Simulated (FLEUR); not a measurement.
# Rb2MnF4: moments or none, part 2 of 2

Aim: find out whether Rb2MnF4 carries moments when they start parallel, and what they gain.

FLEUR MaX-R8.1; PBE with U = 4 eV on Mn d; all-electron FLAPW, Dirac cores, scalar-relativistic bands.

So far. Step 2 (Start 1: ferro +): After 20 cycles the largest moment stands at 4.71 μB.

## 3. Run 2 (no spin polarisation)

A spinless run shows what the cell costs with no moments; under a U that can hold a penalty on part-filled orbitals beside the lost exchange.

File inp.xml:

```
<?xml version="1.0" encoding="UTF-8" standalone="no"?>
<fleurInput fleurInputVersion="0.39">
   <comment>
      Rb2MnF4
   </comment>
   <calculationSetup>
      <cutoffs Kmax="4.29" Gmax="12.9" GmaxXC="12.9" numbands="0"/>
      <scfLoop itmax="120" minDistance="0.0001" maxIterBroyd="15" imix="Anderson" alpha="0.05" precondParam="0.0" spinf="2.0" sdNocoIR="T"/>
      <coreElectrons ctail="T" frcor="F" kcrel="0" coretail_lmax="0"/>
      <xcFunctional name="pbe" relativisticCorrections="F"/>
      <magnetism jspins="1"/>
      <soc l_soc="F" theta="0.0" phi="0.0" spav="F"/>
      <expertModes spex="0" secvar="F"/>
      <geometryOptimization l_f="F" forcealpha="1.0" forcemix="BFGS" epsdisp="0.00001" epsforce="0.00001"/>
      <ldaU l_linMix="F" mixParam="0.05" spinf="1.0"/>
   </calculationSetup>
   <cell>
      <bzIntegration valenceElectrons="61.0" mode="hist" fermiSmearingEnergy="0.00183747">
         <kPointListSelection listName="default-1"/>
         <xi:include xmlns:xi="http://www.w3.org/2001/XInclude" href="kpts.xml"> </xi:include>
      </bzIntegration>
      <xi:include xmlns:xi="http://www.w3.org/2001/XInclude" href="sym.xml"> </xi:include>
      <bulkLattice scale="1.0">
         <bravaisMatrix>
            <row-1>   -3.9684248616600000     3.9684248616600000    13.0107643678709994</row-1>
            <row-2>    3.9684248616600000    -3.9684248616600000    13.0107643678709994</row-2>
            <row-3>    3.9684248616600000     3.9684248616600000   -13.0107643678709994</row-3>
         </bravaisMatrix>
      </bulkLattice>
   </cell>
   <atomSpecies>
      <species name="Rubidium (Rb)" element="Rb" atomicNumber="37">
         <mtSphere radius="2.8" gridPoints="925" logIncrement="0.014"/>
         <atomicCutoffs lmax="10" lnonsphr="8"/>
         <electronConfig flipSpins="F">
            <coreConfig>(1s1/2) (2s1/2) (2p1/2) (2p3/2) (3s1/2) (3p1/2) (3p3/2) (3d3/2) (3d5/2)</coreConfig>
            <valenceConfig>(4s1/2) (4p1/2) (4p3/2) (5s1/2)</valenceConfig>
            <stateOccupation state="(5s1/2)" spinUp="0.500000" spinDown="0.500000"/>
         </electronConfig>
         <energyParameters s="5" p="5" d="4" f="4"/>
         <lo type="SCLO" l="0" n="4" eDeriv="0"/>
         <lo type="SCLO" l="1" n="4" eDeriv="0"/>
      </species>
      <species name="Manganese (Mn)" element="Mn" atomicNumber="25">
         <mtSphere radius="2.47" gridPoints="817" logIncrement="0.015"/>
         <atomicCutoffs lmax="10" lnonsphr="8"/>
         <electronConfig flipSpins="F">
            <coreConfig>(1s1/2) (2s1/2) (2p1/2) (2p3/2)</coreConfig>
            <valenceConfig>(3s1/2) (3p1/2) (3p3/2) (4s1/2) (3d3/2) (3d5/2)</valenceConfig>
            <stateOccupation state="(3d3/2)" spinUp="1.000000" spinDown="1.000000"/>
            <stateOccupation state="(3d5/2)" spinUp="1.500000" spinDown="1.500000"/>
         </electronConfig>
         <energyParameters s="4" p="4" d="3" f="4"/>
         <ldaU l="2" U="4.0" J="0.0" l_amf="F"/>
         <lo type="SCLO" l="0" n="3" eDeriv="0"/>
         <lo type="SCLO" l="1" n="3" eDeriv="0"/>
      </species>
      <species name="Fluorine (F)" element="F" atomicNumber="9">
         <mtSphere radius="1.4" gridPoints="463" logIncrement="0.023"/>
         <atomicCutoffs lmax="6" lnonsphr="4"/>
         <electronConfig flipSpins="F">
            <coreConfig>(1s1/2)</coreConfig>
            <valenceConfig>(2s1/2) (2p1/2) (2p3/2)</valenceConfig>
            <stateOccupation state="(2p1/2)" spinUp="0.833333" spinDown="0.833333"/>
            <stateOccupation state="(2p3/2)" spinUp="1.666667" spinDown="1.666667"/>
         </electronConfig>
         <energyParameters s="2" p="2" d="3" f="4"/>
      </species>
   </atomSpecies>
   <atomGroups>
      <atomGroup species="Rubidium (Rb)">
         <relPos label="                   1">.3536892100 .3536892100 .0000000000</relPos>
         <relPos label="                   2">-.3536892100 -.3536892100 .0000000000</relPos>
         <force calculate="T" relaxXYZ="TTT"/>
      </atomGroup>
      <atomGroup species="Manganese (Mn)">
         <relPos label="                   3">.0000000000 .0000000000 .0000000000</relPos>
         <force calculate="T" relaxXYZ="TTT"/>
      </atomGroup>
      <atomGroup species="Fluorine (F)">
         <relPos label="                   4">.1527466900 .1527466900 .0000000000</relPos>
         <relPos label="                   5">-.1527466900 -.1527466900 .0000000000</relPos>
         <force calculate="T" relaxXYZ="TTT"/>
      </atomGroup>
      <atomGroup species="Fluorine (F)">
         <relPos label="                   6">1.000/2.000 .0000000000 1.000/2.000</relPos>
         <relPos label="                   7">.0000000000 1.000/2.000 1.000/2.000</relPos>
         <force calculate="T" relaxXYZ="TTT"/>
      </atomGroup>
   </atomGroups>
   <output dos="F" band="F" slice="F">
      <bandDOS minEnergy="-.5*Htr" maxEnergy="0.5*Htr" sigma="0.015" storeEVData="T"/>
      <plotting iplot="0" polar="F">
         <plot TwoD="T" vec1="  1.0  0.0  0.0" vec2="  0.0  1.0  0.0" vec3="  0.0  0.0  1.0" zero="  0.0  0.0  0.0" file="plot"/>
      </plotting>
      <moessbauerParams electricFieldGradient="F" isomerShift="F" coreHyperfine="F" valenceHyperfine="F"/>
   </output>
</fleurInput>
```

File crystal.txt:

```
Rb2MnF4
&input film=F cartesian=F /
-2.10000000000  2.10000000000  6.88500000000
2.10000000000  -2.10000000000  6.88500000000
2.10000000000  2.10000000000  -6.88500000000
1.8897261246
1.0 1.0 1.0

7
37 0.35368921000  0.35368921000  0.00000000000
37 0.64631079000  0.64631079000  0.00000000000
25 0.00000000000  0.00000000000  0.00000000000
9 0.15274669000  0.15274669000  0.00000000000
9 0.84725331000  0.84725331000  0.00000000000
9 0.50000000000  0.00000000000  0.50000000000
9 0.00000000000  0.50000000000  0.50000000000

&kpt div1=8 div2=8 div3=8 gamma=T /
```

Started as:

```sh
$ OMP_NUM_THREADS=1 inpgen -f crystal.txt > inpgen.log  # inp.xml is then edited as shown
$ OMP_NUM_THREADS=1 mpirun -n 4 fleur_MPI > fleur.log
```

What it wrote:

```text
[banner, memory and clock lines left out]
Welcome to FLEUR        (www.flapw.de)
      MaX-Release 8.1          (www.max-centre.eu)

 ========== k-point set info ==========
 Selected k-point list: default-1
 k-point list type: mesh
 0 x 0 x 0
 Number of k points: 60

 ------------Calculation Setup---------------------------
 Number of PE/node        :            4
 Number of OMP-threads    :            1
 k-points in parallel     :            4
 pe's per k-point         :            1
 No of k-point loops      :           15
 Eigenvalue solver        :       lapack
 Number of basis functions:         1164
 Approximate size of matrices (H+S) per k-point:         0.020 GB
 no density matrix found ... skipping LDA+U
 Reset of history
 Iteration:     1   Distance:      21.61382598 me/bohr^3
 Iteration:     2   Distance:      21.09815703 me/bohr^3
 Iteration:     3   Distance:      19.64523618 me/bohr^3
 Iteration:     4   Distance:      11.55956153 me/bohr^3
 Iteration:     5   Distance:       7.94159586 me/bohr^3
 Iteration:     6   Distance:       2.93881731 me/bohr^3
 Iteration:     7   Distance:       2.64920962 me/bohr^3
 Iteration:     8   Distance:       1.34533282 me/bohr^3
 Iteration:     9   Distance:       1.02983185 me/bohr^3
 Iteration:    10   Distance:       0.64938455 me/bohr^3
 Iteration:    11   Distance:       0.55217282 me/bohr^3
 Iteration:    12   Distance:       0.21791403 me/bohr^3
 Iteration:    13   Distance:       0.09868788 me/bohr^3
 Iteration:    14   Distance:       0.05237652 me/bohr^3
 Iteration:    15   Distance:       0.02208508 me/bohr^3
 Iteration:    16   Distance:       0.01401928 me/bohr^3
 Iteration:    17   Distance:       0.01417140 me/bohr^3
 Iteration:    18   Distance:       0.01598580 me/bohr^3
 Iteration:    19   Distance:       0.00677968 me/bohr^3
 Iteration:    20   Distance:       0.00344079 me/bohr^3
 Iteration:    21   Distance:       0.00352826 me/bohr^3
 Iteration:    22   Distance:       0.00076119 me/bohr^3
 Iteration:    23   Distance:       0.00065408 me/bohr^3
 Iteration:    24   Distance:       0.00021113 me/bohr^3
 Iteration:    25   Distance:       0.00055612 me/bohr^3
 Iteration:    26   Distance:       0.00006379 me/bohr^3

 ********************************************************************
 Run finished successfully
 Stop message:
   all done
 ********************************************************************

--- out.xml (last complete iteration) ---
<iteration numberForCurrentRun="   26" overallNumber="   26">
         [... left out ...]
         <bandgap value="0.0000769733" units="eV"/>
         <sumValenceSingleParticleEnergies value="-21.5929887783" units="Htr"/>
         <FermiEnergy value="0.2214771045" units="Htr"/>
         <valenceDensity>
            <mtCharges spin="1">
               <mtCharge atomType="1" total="7.6698364" s="1.9830798" p="5.6158935" d="0.0550244" f="0.0115329"/>
               <mtCharge atomType="2" total="13.8455922" s="2.2163460" p="6.2818987" d="5.2143878" f="0.0869835"/>
               <mtCharge atomType="3" total="5.6333616" s="1.6144688" p="4.0173472" d="0.0013366" f="0.0001691"/>
               <mtCharge atomType="4" total="5.6438502" s="1.6117169" p="4.0294712" d="0.0022776" f="0.0003116"/>
            </mtCharges>
            <spinDependentCharge spin="1" total="61.0000000" interstitial="9.2603114" mtSpheres="51.7396886"/>
            <totalCharge value="61.0000000000"/>
         </valenceDensity>
         [... left out ...]
         <totalEnergy value="    -7521.2394216862" units="Htr">
            <sumOfEigenvalues value="    -4356.9928093849">
               <coreElectrons value="-4335.3998206066"/>
               <valenceElectrons value="-21.5929887783"/>
            </sumOfEigenvalues>
            <densityCoulombPotentialIntegral value="-11677.0432511272"/>
            <densityEffectivePotentialIntegral value="-12061.2224921125"/>
            <chargeDenXCDenIntegral value="-295.7129247697"/>
            <FockExchangeEnergyValence value="0.0000000000"/>
            <FockExchangeEnergyCore value="0.0000000000"/>
         [... left out ...]
            <dftUCorrection value="-0.2849680414"/>
            <tkbTimesEntropy value="0.0028523964"/>
            <freeEnergy value="-7521.2422740826"/>
            <extrapolationTo0K value="-7521.2408478844"/>
         </totalEnergy>
         [... left out ...]
         <ldaUDensityMatrixConvergence>
            <distance spin="1" distance="0.000013"/>
         </ldaUDensityMatrixConvergence>
         <densityConvergence units="me/bohr^3">
            <chargeDensity spin="1" distance="0.0000637909"/>
         </densityConvergence>
      </iteration>
```

The job ended after 2 min (4 MPI ranks of AMD EPYC 9R45 (Zen 5), shared host; peak memory 0.54 GiB).

This step gave:

- free energy: -204663.4286 eV
- program's band gap on this mesh (in a metal only a level spacing): 7.70e-5 eV
- final state: non-magnetic (no spin polarisation)

It lies 4836 meV a seeded atom over the first start.

## 4. The states side by side

Free energies are divided by the number of seeded atoms.

Orders:

```tsv
start	final state	typed order kept	energy over the lowest (meV a seeded atom)	largest sphere moment (μB)	net moment (μB a primitive cell)	mesh matched	CPU time (s)
ferro +	ferromagnetic	yes	0	4.715	5	yes	692.9
no spin polarisation	non-magnetic	-	4836	0	0	yes	470
```

## 5. What came out

```json
{"lower run": "with moments", "largest site spin moment": "4.71 μB", "spinless run over the lowest (under a U no clean measure of the moments)": "4836 meV a seeded atom"}
```

What this shows: The crystal holds moments, up to 4.71 μB, and the spinless run lies 4836 meV a seeded atom higher. Under a U a spinless run can be left with part-filled orbitals, which the U penalises, or fall into a low-spin state, so its energy is no clean measure of what the moments gain. No antiferromagnetic order was tried, so the session says nothing on how the moments order.

[Logs and program files are shortened in this print: banners, set-up blocks, solver, clock and traceback lines can be left out without a mark of their own.]

[Logs are printed without paths, hosts, clocks, repeated set-up lines and the standing remarks that a program may print on its own settings, such as how far it seeks lower states.]

[Hosts, paths, dates, database ids (printed as entryN), source tags and the programs' standing remarks are cut or masked in the printed files.]

[Where a cell is said to come from a database of computed structures, the database is the Materials Project.]
